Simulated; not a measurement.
# GdBr: which magnetic order is lowest

A self-consistent run ends on one state, which hangs on the start. Several orders of GdBr are therefore started and their energies compared.

Method: PBEsol with U = 6 eV on Gd f; plane-wave spin-polarised DFT, collinear, default PAW files, self-consistent single point.

**1. The structure**

The structure is trigonal, space group P-3m1 (No. 164). Conventional cell: a = 3.864 Å, b = 3.864 Å, c = 10.073 Å, α = 90.00°, β = 90.00°, γ = 120.00°. Nearest to Gd lie 3 Br at 2.95 Å. Br has 3 Gd at 2.95 Å nearest. Farther neighbours and most contacts between anions are not listed.

As a file:

```cif
data_structure
_symmetry_space_group_name_H-M 'P 1'
_symmetry_Int_Tables_number 1
_cell_length_a 3.8642
_cell_length_b 3.8642
_cell_length_c 10.0733
_cell_angle_alpha 90.000
_cell_angle_beta 90.000
_cell_angle_gamma 120.000
_cell_volume 130.26
loop_
_atom_site_label
_atom_site_type_symbol
_atom_site_fract_x
_atom_site_fract_y
_atom_site_fract_z
_atom_site_occupancy
Gd1 Gd 0.66667 0.33333 0.85941 1
Gd2 Gd 0.33333 0.66667 0.14059 1
Br3 Br 0.66667 0.33333 0.33187 1
Br4 Br 0.33333 0.66667 0.66813 1
```

**2. Run 1 (ferro ++)**

A self-consistent run from these starting moments shows which magnetic state they lead to.

All moments start parallel, the simplest order.

input.yaml

```yaml
crystal:
  lattice:
    - [3.8642057013, 0.0, 0.0]
    - [-1.9321028506, 3.3465003027, 0.0]
    - [0.0, 0.0, 10.07333812]
  atoms:
    - { symbol: Gd, position: [0.66666667, 0.33333333, 0.85941043], spin: 7.0 }
    - { symbol: Gd, position: [0.33333333, 0.66666667, 0.14058957], spin: 7.0 }
    - { symbol: Br, position: [0.66666667, 0.33333333, 0.33186512] }
    - { symbol: Br, position: [0.33333333, 0.66666667, 0.66813488] }
magnetization:
  spin_polarized: true
kpoints:
  mp_grid: { grid: [8, 8, 4] }
hamiltonian:
  xc: pbesol
  hubbard: { sites: [{ species: Gd, l: f, u_eff: 6.0 }] }
scf:
  occupations: { method: fermi_dirac, width: 0.05 }
  lower_state_search: "off"
checkpoint:
  write: ground.run
  compress: false
  write_wavefunctions: false
  write_every: 100000
```

Launch:

```console
$ dft run input.yaml --threads 2 --pin off --max-ram 5120MiB --backend cpu --events-out ev --progress --plain --runs-dir out
```

Numbers of over 12 decimals in the logs are rounded to 6 here.

Log:

```text
Gd: projections on atomic orbitals take those of the free atom [Kr 4d10] 4f7 5s2 5p6 5d1 6s2, of charge +0.00 (hamiltonian.pseudopotentials.projection_atoms); the dataset's partial waves leave at most 2.5e-4 of an orbital's norm unspanned inside its sphere
Br: projections on atomic orbitals take those of the free atom [Ar 3d10] 4s2 4p5, of charge +0.00 (hamiltonian.pseudopotentials.projection_atoms); the dataset's partial waves leave at most 2.8e-6 of an orbital's norm unspanned inside its sphere
Engine: dft, aarch64-unknown-linux-gnu
Pseudopotentials: kind: paw
Pseudopotential: Gd, paw, valence charge 18, recommended cutoff 420 eV (normal), Gd.paw
Pseudopotential: Br, paw, valence charge 7, recommended cutoff 420 eV (normal), Br.paw
Functional definition: PBEsol
  exchange = pbesol_x
  correlation = pbesol_c
Crystal: 4 atoms, lattice volume = 130.264 Å³
Basis set: ecut = 420 eV, 2553 PW (Γ)
Bands: 39, of which v1, the nominal top of the filled ones, is band 25 counted from 1 (24 counted from 0)
Symmetry: 12 space group operations
Space group: P-3m1 (ITA 164), of the structure as read, at distance tolerance 5.1e-5 Å
Magnetic group: BNS 164.85 (UNI 1315), of the structure as read, at distance tolerance 5.1e-5 Å
k-points: 35 of 256
Non-local potential: Gd, projectors of the file, l = 0: 3, l = 1: 2, l = 2: 2, l = 3: 3
Non-local potential: Br, projectors of the file, l = 0: 2, l = 1: 2, l = 2: 2
PAW form: soft (Blöchl's): semilocal exchange-correlation on the pseudo side does not see the compensation charge
PAW frozen core: Gd, regenerated for the run's functional, and the local potential with it (the file was generated under x = pbe(κ = 0.804, μ = 0.219515), c = pbe(β = 0.066725))
PAW frozen core: Br, regenerated for the run's functional, and the local potential with it (the file was generated under x = pbe(κ = 0.804, μ = 0.219515), c = pbe(β = 0.066725))
PAW one-centre angular grid: Gd, 590 points (default); XC on 64 Gauss nodes
PAW one-centre angular grid: Br, 110 points (default); XC on 64 Gauss nodes
Initial density: superposition of atomic densities (chi_scale 0.1, normalization cell, long waves kept whole (reshape's long-wave potential 1.99 eV rms))
Starting moments: Σ|m| = 14 μB on 2 of 4 sites
Initial wavefunctions: pseudopotential atomic-orbital guess
Functional: x = pbesol(κ = 0.804, μ = 0.123457), c = pbesol(β = 0.046)
SCF iter   1: F=—  HF=-23972.743573 eV  |F-HF|=—  |Δ(HF+E_count)|=         —  Δρ=2.21e-1 (↑2.07e-1 ↓2.21e-1)  dr2=9.45e2  dr2_m=4.46e0  M=10.110 μB ∫|m|=10.111 μB  β_m=0.30  ethr=3.10e-3  ⟨swp⟩=8.5  Hψ=13391  notcnv=0  defer=2
preconditioner: auto → Kerker (q_TF=auto, 2.326 Å⁻¹)  [metal: Δε(μ)=0.002 eV  Ē_g=7.483 eV  σ=0.050 eV  W_gap=0.01  n_scr=36 (ndim 8)  ℏωp=19.0 eV  f_vac=0.035  D(μ)=44.95/eV (n_scr^D=1068)]
spin=Collinear: Kerker preconditioning applied to the charge; magnetization (m = ρ↑ − ρ↓) channel mixes plain (no charge-response kernel on spin).
SCF iter   2: F=—  HF=-23963.485089 eV  |F-HF|=—  |Δ(HF+E_count)|=    9.26e0  Δρ=2.52e-1 (↑1.01e-1 ↓2.52e-1)  dr2=1.76e2  dr2_m=9.78e0  M=12.221 μB ∫|m|=12.929 μB  β_m=1.00  ethr=3.10e-3  ⟨swp⟩=9.4  Hψ=11305  notcnv=0  defer=256
SCF iter   3: F=—  HF=-23935.138802 eV  |F-HF|=—  |Δ(HF+E_count)|=    2.83e1  Δρ=1.28e-1 (↑9.83e-2 ↓1.28e-1)  dr2=7.10e1  dr2_m=1.41e1  M=14.908 μB ∫|m|=15.342 μB  β_m=1.00  ethr=3.10e-3  ⟨swp⟩=6.7  Hψ=11705  notcnv=0  defer=128
SCF iter   4: F=—  HF=-23931.344211 eV  |F-HF|=—  |Δ(HF+E_count)|=    3.79e0  Δρ=1.41e-1 (↑2.83e-2 ↓1.41e-1)  dr2=5.81e1  dr2_m=4.36e0  M=11.976 μB ∫|m|=12.159 μB  β_m=0.30  ethr=3.10e-3  ⟨swp⟩=4.4  Hψ=8311  notcnv=0  defer=149
SCF iter   5: F=—  HF=-23933.093796 eV  |F-HF|=—  |Δ(HF+E_count)|=    1.75e0  Δρ=5.48e-2 (↑2.25e-2 ↓5.48e-2)  dr2=1.20e1  dr2_m=7.43e-1  M=15.421 μB ∫|m|=15.511 μB  β_m=1.00  ethr=3.10e-3  ⟨swp⟩=6.8  Hψ=9339  notcnv=0  defer=147
SCF iter   6: F=—  HF=-23932.129563 eV  |F-HF|=—  |Δ(HF+E_count)|=   9.64e-1  Δρ=2.84e-2 (↑2.49e-2 ↓2.84e-2)  dr2=4.55e0  dr2_m=2.06e-2  M=15.612 μB ∫|m|=15.691 μB  β_m=1.00  ethr=3.10e-3  ⟨swp⟩=8.2  Hψ=8692  notcnv=0  defer=152
SCF iter   7: F=—  HF=-23931.966260 eV  |F-HF|=—  |Δ(HF+E_count)|=   1.63e-1  Δρ=1.20e-2 (↑1.09e-2 ↓1.20e-2)  dr2=8.03e-1  dr2_m=4.57e-2  M=15.783 μB ∫|m|=15.858 μB  β_m=1.00  ethr=3.10e-3  ⟨swp⟩=6.9  Hψ=8829  notcnv=0  defer=132
SCF iter   8: F=—  HF=-23932.943286 eV  |F-HF|=—  |Δ(HF+E_count)|=   9.77e-1  Δρ=1.40e-2 (↑1.40e-2 ↓7.29e-3)  dr2=7.19e-1  dr2_m=2.17e-2  M=15.883 μB ∫|m|=15.974 μB  β_m=1.00  ethr=1.61e-3  ⟨swp⟩=6.0  Hψ=7945  notcnv=0  defer=135
SCF iter   9: F=—  HF=-23933.158354 eV  |F-HF|=—  |Δ(HF+E_count)|=   2.15e-1  Δρ=1.06e-2 (↑1.06e-2 ↓4.27e-3)  dr2=3.20e-1  dr2_m=2.79e-2  M=15.903 μB ∫|m|=15.991 μB  β_m=1.00  ethr=1.44e-3  ⟨swp⟩=5.4  Hψ=7295  notcnv=0  defer=83
SCF iter  10: F=—  HF=-23933.293599 eV  |F-HF|=—  |Δ(HF+E_count)|=   1.35e-1  Δρ=2.72e-3 (↑2.72e-3 ↓1.18e-3)  dr2=2.73e-2  dr2_m=1.94e-3  M=15.895 μB ∫|m|=15.981 μB  β_m=1.00  ethr=6.40e-4  ⟨swp⟩=5.3  Hψ=6954  notcnv=0  defer=92
[...]
Mixer restart at iter 11: flushing history
spin-set hold released at iteration 11 (site moments contracting): the magnetisation degrees of freedom join the quasi-Newton model from the next iteration; the mixer history was flushed
SCF iter  12: F=—  HF=-23933.414667 eV  |F-HF|=—  |Δ(HF+E_count)|=   2.66e-2  Δρ=2.63e-3 (↑2.63e-3 ↓1.13e-3)  dr2=1.99e-2  dr2_m=9.38e-4  M=15.898 μB ∫|m|=15.984 μB  β_m=0.53  ethr=5.45e-5  ⟨swp⟩=4.0  Hψ=6247  notcnv=0  defer=98
SCF iter  13: F=—  HF=-23933.453822 eV  |F-HF|=—  |Δ(HF+E_count)|=   3.92e-2  Δρ=5.28e-4 (↑4.67e-4 ↓5.28e-4)  dr2=2.14e-3  dr2_m=3.53e-5  M=15.889 μB ∫|m|=15.973 μB  β_m=0.56  ethr=3.98e-5  ⟨swp⟩=3.7  Hψ=5732  notcnv=0  defer=99
SCF iter  14: F=—  HF=-23933.455304 eV  |F-HF|=—  |Δ(HF+E_count)|=   1.48e-3  Δρ=2.61e-4 (↑2.61e-4 ↓2.29e-4)  dr2=5.18e-4  dr2_m=2.94e-5  M=15.886 μB ∫|m|=15.971 μB  β_m=0.78  ethr=4.29e-6  ⟨swp⟩=3.1  Hψ=5237  notcnv=0  defer=98
SCF iter  15: F=—  HF=-23933.455725 eV  |F-HF|=—  |Δ(HF+E_count)|=   4.21e-4  Δρ=8.73e-5 (↑6.40e-5 ↓8.73e-5)  dr2=6.72e-5  dr2_m=1.68e-6  M=15.887 μB ∫|m|=15.972 μB  β_m=0.89  ethr=1.04e-6  ⟨swp⟩=2.0  Hψ=4430  notcnv=0  defer=98
SCF iter  16: F=—  HF=-23933.455785 eV  |F-HF|=—  |Δ(HF+E_count)|=   6.06e-5  Δρ=2.98e-5 (↑2.81e-5 ↓2.98e-5)  dr2=1.45e-5  dr2_m=4.19e-8  M=15.887 μB ∫|m|=15.972 μB  β_m=0.94  ethr=1.34e-7  ⟨swp⟩=2.0  Hψ=3824  notcnv=0  defer=98
SCF iter  17: F=—  HF=-23933.455802 eV  |F-HF|=—  |Δ(HF+E_count)|=   1.64e-5  Δρ=1.13e-5 (↑1.03e-5 ↓1.13e-5)  dr2=4.25e-6  dr2_m=2.41e-9  M=15.887 μB ∫|m|=15.972 μB  β_m=0.97  ethr=2.89e-8  ⟨swp⟩=2.0  Hψ=4389  notcnv=0  defer=98
SCF iter  18: F=—  HF=-23933.455804 eV  |F-HF|=—  |Δ(HF+E_count)|=   2.00e-6  Δρ=5.37e-6 (↑4.88e-6 ↓5.37e-6)  dr2=2.03e-6  dr2_m=1.18e-9  M=15.887 μB ∫|m|=15.972 μB  β_m=0.99  ethr=8.51e-9  ⟨swp⟩=2.0  Hψ=3197  notcnv=0  defer=98
SCF iter  19: F=—  HF=-23933.455804 eV  |F-HF|=—  |Δ(HF+E_count)|=   7.29e-8  Δρ=3.40e-6 (↑3.40e-6 ↓2.14e-6)  dr2=2.24e-7  dr2_m=1.51e-9  M=15.887 μB ∫|m|=15.972 μB  β_m=0.99  ethr=4.07e-9  ⟨swp⟩=2.0  Hψ=3211  notcnv=0  defer=98
SCF iter  20: F=-23933.455804 eV  HF=-23933.455804 eV  |F-HF|=3.73e-9  |Δ(HF+E_count)|=   2.72e-8  Δρ=8.98e-7 (↑8.98e-7 ↓8.64e-7)  dr2=7.72e-9  dr2_m=4.77e-11  M=15.887 μB ∫|m|=15.972 μB  ethr=2.00e-10  ⟨swp⟩=11.9  Hψ=14519  notcnv=0
SCF 1 converged in 20 iterations: F = -23933.455804 eV  dr2 = 7.72e-9
  greatest PAW one-centre occupation: 0.998 electrons in one spin orbital (limit 2), on the Gd atom at site 1 (counted from 0), in its partial waves of l = 0
SCF converged after 20 iterations
Magnetization: 15.8873 μB (32.9437 up, 17.0563 down)
Absolute magnetization: 15.9717 μB (∫|ρ↑−ρ↓|, with the PAW one-centre terms)
Spin contamination: 0.0222 ħ² per cell (⟨S²⟩ above its minimum at these occupations)
Per-site moments (μB) at R_I (Å): [(7.342637, 1.215991), (7.342637, 1.215991), (-0.00475245, 1.215991), (-0.00475245, 1.215991)]
Free energy (F): -23933.455804 eV
Harris-Foulkes:  -23933.455804 eV  (|F-HF|=3.73e-9)
Internal energy: -23933.438919 eV  (E = F + TS)
E sigma→0 (E₀):  -23933.447361 eV
Entropy (-TS):   -0.016885 eV (-4.221 meV/atom)
Fermi energy:    8.515716 eV
--- Per-component energies (eV) ---
  E_band       = -264.091458
  E_kinetic    = 1075.647618
  E_local      = -6575.058798  (includes V_loc(G=0)·N_el)
  E_nonlocal   = 717.300266
  E_hartree    = 2751.892462
  E_xc         = -987.300149
  E_vxc        = -713.621124  (∫ρ·V_xc dr)
  E_hubbard    = 0.080889  (on-site DFT+U / exact-exchange correction)
  E_vhub       = -41.890148  (the Hubbard potential's part of the band-sum identity)
  E_paw        = -17095.968344  (= ΣΔE_a)
  E_vpaw       = -230.250040  (= ΣTr[D̂ρ^β])
  E_aug_tail   = -0.000000  (compensation charges beyond the density's cutoff)
  E_ewald      = -3821.539746
  E_core_change = 1.506882  (= ΣΔE_core)
  E_smearing   = -0.016885  (= −TS)
  E_closure    = 0.000000  (closes the sum)
  Σ components = -23933.455804   (vs F -23933.455804, Δ=0.00e0)
Occupation matrices written to <dir>
```

Wall time 31 s (2 threads of Arm Neoverse V2, shared host); peak memory 0.6 GiB.

In the SCF lines HF is the Harris–Foulkes energy and dr2 the Hartree energy of the density residual, in eV; the loop may stop once dr2 is under the threshold and the program's other checks hold. Hψ counts applications of the Hamiltonian.

Site moment by atom:

```
atom  site moment (μB)
 Gd1              7.34
 Gd2              7.34
 Br3              0.00
 Br4              0.00
```

The run ends ferromagnetic, with moments up to 7.34 μB.

**3. Run 2 (antiferro +−)**

Opposed moments come next; the k mesh has the same density, so that energies compare.

Changes to input.yaml since step 2:

```diff
@@ -7,3 +7,3 @@
     - { symbol: Gd, position: [0.66666667, 0.33333333, 0.85941043], spin: 7.0 }
-    - { symbol: Gd, position: [0.33333333, 0.66666667, 0.14058957], spin: 7.0 }
+    - { symbol: Gd, position: [0.33333333, 0.66666667, 0.14058957], spin: -7.0 }
     - { symbol: Br, position: [0.66666667, 0.33333333, 0.33186512] }
```

Log:

```text
[...]
Crystal: 4 atoms, lattice volume = 130.264 Å³
Basis set: ecut = 420 eV, 2553 PW (Γ)
Bands: 39, of which v1, the nominal top of the filled ones, is band 25 counted from 1 (24 counted from 0)
Symmetry: 6 space group operations
[...]
k-points: 35 of 256 (time reversal used)
[...]
Starting moments: Σ|m| = 14 μB on 2 of 4 sites
Starting magnetic order: antiferromagnet; an inversion exchanges its spin sublattices: spin-degenerate at every k-point
[...]
SCF iter   1: F=—  HF=-23973.030468 eV  |F-HF|=—  |Δ(HF+E_count)|=         —  Δρ=2.20e-1 (↑2.20e-1 ↓2.20e-1)  dr2=9.66e2  dr2_m=4.47e0  M=0.000 μB ∫|m|=9.709 μB  β_m=0.30  ethr=3.10e-3  ⟨swp⟩=7.7  Hψ=13383  notcnv=0  defer=11
[...]
SCF iter  20: F=-23933.303406 eV  HF=-23933.303406 eV  |F-HF|=3.76e-8  |Δ(HF+E_count)|=   6.52e-8  Δρ=1.23e-6 (↑1.23e-6 ↓1.10e-6)  dr2=5.71e-8  dr2_m=9.57e-11  M=-0.000 μB ∫|m|=15.806 μB  ethr=2.00e-10  ⟨swp⟩=11.7  Hψ=15302  notcnv=0
SCF 1 converged in 20 iterations: F = -23933.303406 eV  dr2 = 5.71e-8
[...]
SCF converged after 20 iterations
Magnetization: -0.0000 μB (25.0000 up, 25.0000 down)
Absolute magnetization: 15.8061 μB (∫|ρ↑−ρ↓|, with the PAW one-centre terms)
[...]
Per-site moments (μB) at R_I (Å): [(7.276406, 1.215991), (-7.276406, 1.215991), (0.012975, 1.215991), (-0.012975, 1.215991)]
Free energy (F): -23933.303406 eV
[...]
Internal energy: -23933.286768 eV  (E = F + TS)
E sigma→0 (E₀):  -23933.295087 eV
Entropy (-TS):   -0.016638 eV (-4.160 meV/atom)
Fermi energy:    8.326417 eV
[...]
Occupation matrices written to <dir>
```

The job ended after 42 s (2 threads; peak memory 0.59 GiB).

Site moment by atom:

```
atom  site moment (μB)
 Gd1              7.28
 Gd2             -7.28
 Br3              0.01
 Br4             -0.01
```

The run ends antiferromagnetic, with moments up to 7.28 μB, 38.1 meV an atom above the first run in free energy.

(Continued in part 2 of 2.)

[Logs and program files are shortened in this print: banners, set-up blocks, solver, clock and traceback lines can be left out without a mark of their own.]

[Logs are printed without paths, hosts, clocks, repeated set-up lines and the standing remarks that a program may print on its own settings, such as how far it seeks lower states.]

[Hosts, paths, dates, database ids (printed as entryN), source tags and the programs' standing remarks are cut or masked in the printed files.]

[Where a cell is said to come from a database of computed structures, the database is the Materials Project.]
